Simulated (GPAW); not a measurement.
# Optical response of AlN

Aim: the dielectric function of AlN, and the optical constants that follow from it. The cell comes from an older database entry, whose edges can differ from later determinations, mostly by under a per cent.

Calculated with GPAW 26.7.0; DFT, PBE, plane-wave PAW (GPAW data sets), scalar-relativistic, RPA, optical limit.

The database entry behind the starting cell differs from later determinations by our own check (inner coordinate u about 0.002 short), so it need not match the best structure at ambient conditions.

### Step 1. Set-up

Symmetry: P6_3mc, No. 186, hexagonal system. Conventional cell: a = 3.113 Å, b = 3.113 Å, c = 4.981 Å, α = 90.00°, β = 90.00°, γ = 120.00°. Al has 4 N at 1.89 Å nearest. Nearest to N lie 4 Al at 1.89 Å. Farther neighbours and most contacts between anions are not listed.

### Step 2. Ground state

The self-consistent density comes first; it also tells whether there is a gap, which decides the occupations and the need for a Drude term.

This step: DFT, PBE, plane-wave PAW (GPAW data sets), scalar-relativistic, ground state (GPAW 26.7.0).

Input file gs.py:

```python
from ase import Atoms
from ase.dft.bandgap import bandgap
from gpaw import GPAW, PW, FermiDirac

atoms = Atoms(['Al', 'Al', 'N', 'N'],
              cell=[[3.113000000000, 0.000000000000, 0.000000000000],
                    [-1.556500000000, 2.695937082000, 0.000000000000],
                    [0.000000000000, 0.000000000000, 4.981000000000]],
              scaled_positions=[[0.666666666700, 0.333333333300, 0.500000000000],
                                [0.333333333300, 0.666666666700, 0.000000000000],
                                [0.666666666700, 0.333333333300, 0.880000000000],
                                [0.333333333300, 0.666666666700, 0.380000000000]],
              pbc=[True, True, True])
atoms.calc = GPAW(mode=PW(550), xc='PBE', kpts={'size': (9, 9, 5), 'gamma': True},
                  occupations=FermiDirac(0.05), maxiter=150, txt='gs.txt')
print('energy (eV)', atoms.get_potential_energy())
print('Fermi level (eV)', atoms.calc.get_fermi_level())
print('valence electrons', atoms.calc.get_number_of_electrons())
print('gap (eV)', bandgap(atoms.calc, output=None)[0])
print('direct gap (eV)', bandgap(atoms.calc, direct=True, output=None)[0])
atoms.calc.write('gs.gpw')
```

The run is started by

```console
$ OMP_NUM_THREADS=1 python gs.py
```

Numbers of over 12 decimals in the logs are rounded to 6 here.

Output:

```text
__  _  _
 | _ |_)|_||  |
 |__||  | ||/\| - 26.7.0

Versions:
  Python: 3.12.14
  ASE:    3.29.0
  Numpy:  2.5.5
  Scipy:  1.18.1
  Libxc:  7.0.0

Input parameters:
  mode=PW(ecut=550.0),
  kpts=MonkhorstPack(size=(9, 9, 5), gamma=True),
  maxiter=150,
  occupations=Occupations(name='fermi-dirac', width=0.05, fixmagmom=False),
  xc=XC(name='PBE')

Diagonalizing LCAO Hamiltonian
Converting LCAO to pw mode

           N

           Al
        N

        Al

Atoms  # Å, Bohr magnetons
|   | symbol |         x |        y |        z |    initial magnetic moments |
| 0 |     Al |  1.556500 | 0.898646 | 2.490500 | ( 0.0000,  0.0000,  0.0000) |
| 1 |     Al | -0.000000 | 1.797291 | 0.000000 | ( 0.0000,  0.0000,  0.0000) |
| 2 |      N |  1.556500 | 0.898646 | 4.383280 | ( 0.0000,  0.0000,  0.0000) |
| 3 |      N | -0.000000 | 1.797291 | 1.892780 | ( 0.0000,  0.0000,  0.0000) |

Unit cell  # Å
| periodic |         x |        y |        z |  lengths |     angles |
|      yes |  3.113000 | 0.000000 | 0.000000 | 3.113000 |  90.000000 |
|      yes | -1.556500 | 2.695937 | 0.000000 | 3.113000 |  90.000000 |
|      yes |  0.000000 | 0.000000 | 4.981000 | 4.981000 | 120.000000 |

Number of symmetries: 6
Symmetry operations  # r_c * U_cc + t_c -> r_c
|   | kind |            matrix            |
| 0 |  σ   |  1, 1, 0,  0,-1, 0,  0, 0, 1 |
| 1 |  E   |  1, 0, 0,  0, 1, 0,  0, 0, 1 |
| 2 |  C3  |  0, 1, 0, -1,-1, 0,  0, 0, 1 |
| 3 |  σ   |  0,-1, 0, -1, 0, 0,  0, 0, 1 |
| 4 |  σ   | -1, 0, 0,  1, 1, 0,  0, 0, 1 |
| 5 |  C3  | -1,-1, 0,  1, 0, 0,  0, 0, 1 |

BZ-sampling:
  Number of BZ points: 405
  Number of IBZ points: 50

  Monkhorst-Pack size: [9, 9, 5]
  Monkhorst-Pack shift: [0, 0, 0]

K-points  # in reciprocal-cell coordinates
|     |                                coordinates |     weight |
|   0 | (  0.00000000,   0.00000000,   0.00000000) | 0.00246914 |
|   1 | (  0.00000000,   0.00000000,   0.20000000) | 0.00493827 |
|   2 | (  0.00000000,   0.00000000,   0.40000000) | 0.00493827 |
|   3 | (  0.11111111,   0.00000000,  -0.40000000) | 0.01481481 |
|   4 | (  0.11111111,   0.00000000,  -0.20000000) | 0.01481481 |
|   5 | (  0.11111111,   0.00000000,   0.00000000) | 0.01481481 |
|   6 | (  0.11111111,   0.00000000,   0.20000000) | 0.01481481 |
|   7 | (  0.11111111,   0.00000000,   0.40000000) | 0.01481481 |
|   8 | (  0.22222222,  -0.11111111,   0.00000000) | 0.01481481 |
|   9 | (  0.22222222,  -0.11111111,   0.20000000) | 0.02962963 |
| ... |                                            |            |
|  49 | (  0.44444444,   0.44444444,   0.40000000) | 0.02962963 |

Plane wave coefficients: 1254
Cutoff: 550.0 eV

Spin-components: 1 (collinear spins)
Bands:           14
Projectors:      20
Spin-degeneracy: 2
Datatype:        complex128

Parallelization:
  kpt:    1
  domain: 1
  band:   1

Density:
  Valence electrons: 16.0
  Components: 1
  Grid points: [18 18 27]
  Charge: 0.0  # |e|

Potential:
  Grid points: [18 18 27]

species:
  Al:
    name:    Aluminium
    id:
    Z:       13.0
    valence: 3
    core:    10
    charge:  0.0  # [|e|]
    compensation charges:
      type: gauss
      rc: 0.34  # [Å]
      lmax: 2
    cutoffs:
      filter: 1.91  # [Å]
      core: 2.36  # [Å]
    projectors
    | kind |    occ | energy [eV] | rcut [Å] |
    |   3s |  2.000 |      -7.753 |    1.085 |
    |   3p |  1.000 |      -2.712 |    1.085 |
    |    s |        |      19.459 |    1.085 |
    |    p |        |      24.499 |    1.085 |
    |    d |        |       0.000 |    1.085 |

    Using partial waves for Al as LCAO basis

  N:
    name:    Nitrogen
    id:
    Z:       7.0
    valence: 5
    core:    2
    charge:  0.0  # [|e|]
    compensation charges:
      type: gauss
      rc: 0.18  # [Å]
      lmax: 2
    cutoffs:
      filter: 1.11  # [Å]
      core: 0.96  # [Å]
    projectors
    | kind |    occ | energy [eV] | rcut [Å] |
    |   2s |  2.000 |     -18.583 |    0.603 |
    |   2p |  3.000 |      -7.089 |    0.529 |
    |    s |        |       8.629 |    0.603 |
    |    p |        |      20.123 |    0.529 |
    |    d |        |       0.000 |    0.577 |

    Using partial waves for N as LCAO basis

Reference energy: -16170.289538  # eV

eigensolver:
  PPCG
  Converge bands: occupied
  niter=2

density mixing:
  MSR1-Mixer
  Pratt-step length: 0.05
  Maximum mixing coefficient: 0.75
  Old densities: 10
  SVD Regularization: 0.005
  Good broyden scale: 1.0
  Trust region scale: 1.0
  Backstep threshold: 4.0
  History deletion threshold: 6.0
  Fourier metric: weight=20.0, sigma=0.015

occupation numbers:
  Fermi-Dirac:
    width: 0.0500  # eV

poisson solver:
  ecut: 4400.0  # eV

xc functional:
  name: PBE with 2 nearest neighbor stencil

convergence criteria:
- Maximum [total energy] change in last 3 cyles: 0.0005 eV / valence electron
- Maximum integral of absolute [dens]ity change: 0.0001 electrons / valence electron
- Maximum integral of absolute [eigenst]ate change: 4e-08 eV^2 / valence electron
maximum number of iterations: 150

SCF iterations
|iter     |      energy | eigst |  dens |
|iter:   1||  -32.879125 | -0.26 |       |
|iter:   2||  -31.891157 | -1.84 | -0.56 |
|iter:   3||  -29.021146 | -0.53 | -0.61 |
|iter:   4||  -29.043279 | -2.69 | -1.24 |
|iter:   5||  -29.055282 | -3.38 | -1.55 |
|iter:   6||  -29.055454 | -5.01 | -2.71 |
|iter:   7||  -29.055478c| -6.52 | -3.13 |
|iter:   8||  -29.055478c| -8.16c| -4.41c|

Converged in 8 steps
SCF loop duration: 13.924 s (1.741 s/step)
Energy contributions relative to reference atoms: (reference = -16170.289538)

Energy contributions:
  Kinetic:          30.578342
  Coulomb:         -25.267863
  Zero:             -0.101394
  External:          0.000000
  Xc:              -34.264563
  Entropy:          -0.000000
  Spinorbit:         0.000000
  ----------------------------
  Free energy:     -29.055478
  Extrapolated:    -29.055478

dipole moment: (0.000002, -0.000003, -6.809700)  # |e|*Ang

Fermi level: 7.090
Eigenvalues  # (at kpt = [0.000, 0.000, 0.000])
| band index |      eig [eV] | occ [0-2] |
|          0 |        -9.064 |     2.000 |
|          1 |        -6.925 |     2.000 |
|          2 |         0.158 |     2.000 |
|          3 |         5.318 |     2.000 |
|          4 |         5.318 |     2.000 |
|          5 |         5.975 |     2.000 |
|          6 |         5.975 |     2.000 |
|          7 |         6.156 |     2.000 |
|          8 |        10.329 |     0.000 |
|          9 |        12.790 |     0.000 |
|         10 |        16.782 |     0.000 |
|         11 |        17.299 |     0.000 |
|         12 |        17.299 |     0.000 |
|         13 |        19.292 |     0.000 |

Gap: 4.173 eV
Transition (v -> c):
  (s=0, k=0, n=7, [0.00, 0.00, 0.00]) -> (s=0, k=0, n=8, [0.00, 0.00, 0.00])
No difference between direct/indirect transitions

--- standard output ---
energy (eV) -29.055478
Fermi level (eV) 7.089556
valence electrons 16.0
gap (eV) 4.172592
direct gap (eV) 4.172592
```

It took 16 s on 1 thread of Arm Neoverse V1, shared host; peak memory 0.16 GiB.

Numbers from this step:

- energy: -29.06 eV
- Fermi energy: 7.090 eV
- gap on the k-mesh: 4.173 eV
- direct gap on the mesh: 4.173 eV
- electrons: 16

There is a gap, 4.17 eV on this mesh (points off the mesh can give less), so no carriers' term is needed.

### Step 3. Bands for the response

The response needs many more empty bands than the density does.

This step: DFT, PBE, plane-wave PAW (GPAW data sets), scalar-relativistic, bands at fixed density (GPAW 26.7.0).

Input file nscf.py:

```python
from ase.dft.bandgap import bandgap
from gpaw import GPAW, FermiDirac

calc = GPAW('gs.gpw').fixed_density(kpts={'size': (12, 12, 6), 'gamma': True}, nbands=39, convergence={'bands': 33},
                                    occupations=FermiDirac(0.001), txt='nscf.txt')
print('gap (eV)', bandgap(calc, output=None)[0])
print('direct gap (eV)', bandgap(calc, direct=True, output=None)[0])
print('top band over the Fermi level (eV)', min(calc.get_eigenvalues(kpt=k)[32] for k in range(len(calc.get_ibz_k_points()))) - calc.get_fermi_level())
calc.write('full.gpw', mode='all')
```

The run is started by

```console
$ OMP_NUM_THREADS=1 python nscf.py
```

Output:

```text
Diagonalizing LCAO Hamiltonian
Converting LCAO to pw mode
convergence criteria:
- Maximum integral of absolute [eigenst]ate change: 4e-08 eV^2 / valence electron
maximum number of iterations: 150

SCF iterations
|iter     |      energy | eigst |  dens |
|iter:   1||             | +3.36 |       |
|iter:   2||             | +1.85 |       |
|iter:   3||             | +0.75 |       |
|iter:   4||             | -0.23 |       |
|iter:   5||             | -1.14 |       |
|iter:   6||             | -1.99 |       |
|iter:   7||             | -2.89 |       |
|iter:   8||             | -3.64 |       |
|iter:   9||             | -4.48 |       |
|iter:  10||             | -5.13 |       |
|iter:  11||             | -5.72 |       |
|iter:  12||             | -6.22 |       |
|iter:  13||             | -6.36 |       |
|iter:  14||             | -6.74 |       |
|iter:  15||             | -7.19 |       |
|iter:  16||             | -7.73c|       |
SCF steps: 16
  __  _  _
 | _ |_)|_||  |
 |__||  | ||/\| - 26.7.0

Versions:
  Python: 3.12.14
  ASE:    3.29.0
  Numpy:  2.5.5
  Scipy:  1.18.1
  Libxc:  7.0.0

Input parameters:
  mode=PW(ecut=550.0),
  convergence={'bands': 33},
  gpts=array([18, 18, 27]),
  kpts=MonkhorstPack(size=(12, 12, 6), gamma=True),
  maxiter=150,
  nbands=39,
  occupations=Occupations(name='fermi-dirac', width=0.001, fixmagmom=False),
  parallel={},
  xc=XC(name='PBE')

--- standard output ---
gap (eV) 4.172592
direct gap (eV) 4.172592
top band over the Fermi level (eV) 30.620178
```

The job ended after 2.2 min (1 thread; peak memory 0.25 GiB).

### Step 4. Dielectric function, RPA

Transitions between filled and empty bands, summed over the zone, give the optical response, so mesh, band count and broadening shape it.

The induced potential is part of this response.

This step: DFT, PBE, plane-wave PAW (GPAW data sets), scalar-relativistic, RPA, optical limit (GPAW 26.7.0).

Input file df.py:

```python
from gpaw.response.df import DielectricFunction

df = DielectricFunction('full.gpw', frequencies={'type': 'nonlinear', 'domega0': 0.03, 'omega2': 8},
                        ecut=50,
                        eta=0.12,
                        nbands=33,
                        txt='df.txt')
for direction in ['x', 'z']:
    df.get_dielectric_function(xc='RPA', direction=direction, filename=f'df_{direction}.csv')
```

The run is started by

```console
$ OMP_NUM_THREADS=1 python df.py
```

Output:

```text
Using integrator: PointIntegrator
NonLinearFrequencyDescriptor(from 0.000 to 51.018 eV, 468 points)
Nonperiodic BCs:  [False False False]
Using integrator: PointIntegrator
NonLinearFrequencyDescriptor(from 0.000 to 51.018 eV, 468 points)
Nonperiodic BCs:  [False False False]

Calculating chi0 body with:
    Ground state adapter containing:
    Number of spins: 1
    Number of kpoints: 864
    Number of irreducible kpoints: 100
    Number of completely occupied states: 8
    Number of partially occupied states: 8

    Linear response parametrization:
    q_c: [0.0, 0.0, 0.0]
    Number of frequency points: 468
    Planewave cutoff: 50.0
    Number of bands: 33
    Number of planewaves: 35
    Broadening (eta): 0.12

Integrating chi0 body.

Symmetries of q_c:
    Direct symmetries (Uq -> q): 6
    Indirect symmetries (TUq -> q): 6
In total 12 allowed symmetries.

100 groups of equivalent kpoints. 88.425926% reduction.

Integral kind: spectral function

Calculating chi0 optical extensions with:
    Ground state adapter containing:
    Number of spins: 1
    Number of kpoints: 864
    Number of irreducible kpoints: 100
    Number of completely occupied states: 8
    Number of partially occupied states: 8

    Linear response parametrization:
    Number of frequency points: 468
    Planewave cutoff: 50.0
    Number of bands: 33
    Number of planewaves: 35
    Broadening (eta): 0.12
Integrating chi0 head and wings.

Symmetries of q_c:
    Direct symmetries (Uq -> q): 6
    Indirect symmetries (TUq -> q): 6
In total 12 allowed symmetries.

100 groups of equivalent kpoints. 88.425926% reduction.

Integral kind: spectral function wings
```

The job ended after 13 s (1 thread; peak memory 0.23 GiB).

This step gave:

- electronic dielectric constant ε∞, mean over x, y and z (by symmetry where fewer were run): 4.334
- main peak of Im epsilon, first axis: 7.951 eV

The Im ε has structure finer than the step of the table below, so its rows give means over 0.5 eV, whole bins alone (the curve runs from 0 to 14.0 eV). Peaks (eV: height): E ∥ x 7.97: 8.40, 8.58: 7.05, 10.88: 4.61, 12.59: 4.65; E ∥ z 6.93: 9.30, 9.42: 6.17, 12.26: 4.93, 13.17: 4.62.

Values under the direct gap are tails of Lorentzian lines. Im ε against photon energy; means over each step:

```csv
photon energy (eV),E ∥ x,E ∥ z
0.5,0.00552,0.00640
1.0,0.0114,0.0132
1.5,0.0180,0.0210
2.0,0.0259,0.0305
2.5,0.0360,0.0430
3.0,0.0504,0.0614
3.5,0.0743,0.0956
4.0,0.148,0.262
4.5,0.429,0.761
5.0,1.04,0.818
5.5,1.25,1.75
6.0,2.51,3.84
6.5,4.22,6.96
7.0,6.00,8.76
7.5,6.95,6.95
8.0,7.43,5.12
8.5,6.23,3.54
9.0,4.71,3.46
9.5,3.89,5.38
10.0,3.68,4.62
10.5,3.62,4.08
11.0,3.93,3.15
11.5,3.60,3.61
12.0,3.92,4.66
12.5,4.39,4.45
13.0,4.15,3.97
13.5,3.61,3.33
```

The Re ε by photon energy:

| photon energy (eV) | E ∥ x | E ∥ z |
| --- | --- | --- |
| 0.0 | 4.27 | 4.47 |
| 0.5 | 4.28 | 4.48 |
| 1.0 | 4.31 | 4.52 |
| 1.5 | 4.37 | 4.60 |
| 2.0 | 4.46 | 4.70 |
| 2.5 | 4.59 | 4.85 |
| 3.0 | 4.77 | 5.06 |
| 3.5 | 5.02 | 5.37 |
| 4.0 | 5.41 | 5.90 |
| 4.5 | 5.86 | 6.61 |
| 5.0 | 6.25 | 6.92 |
| 5.5 | 6.56 | 7.51 |
| 6.0 | 7.54 | 9.27 |
| 6.5 | 8.11 | 8.79 |
| 7.0 | 6.46 | 3.73 |
| 7.5 | 5.81 | 2.11 |
| 8.0 | 1.90 | 0.597 |
| 8.5 | 2.10 | 1.28 |
| 9.0 | 0.0570 | 2.38 |
| 9.5 | 0.841 | 1.44 |
| 10.0 | 1.05 | 0.735 |
| 10.5 | 1.43 | 0.216 |
| 11.0 | 0.394 | 0.517 |
| 11.5 | 1.23 | 1.75 |
| 12.0 | 0.837 | 0.756 |
| 12.5 | 0.600 | -0.341 |
| 13.0 | 0.254 | 0.141 |
| 13.5 | -0.643 | -1.33 |

(Continued in part 2 of 2.)

[Machine, clock and banner lines and Python warnings are left out of the logs.]

[Logs are printed without paths, hosts, clocks, repeated set-up lines and the standing remarks that a program may print on its own settings, such as how far it seeks lower states.]

[Hosts, paths, dates, database ids (printed as entryN), source tags and the programs' standing remarks are cut or masked in the printed files.]
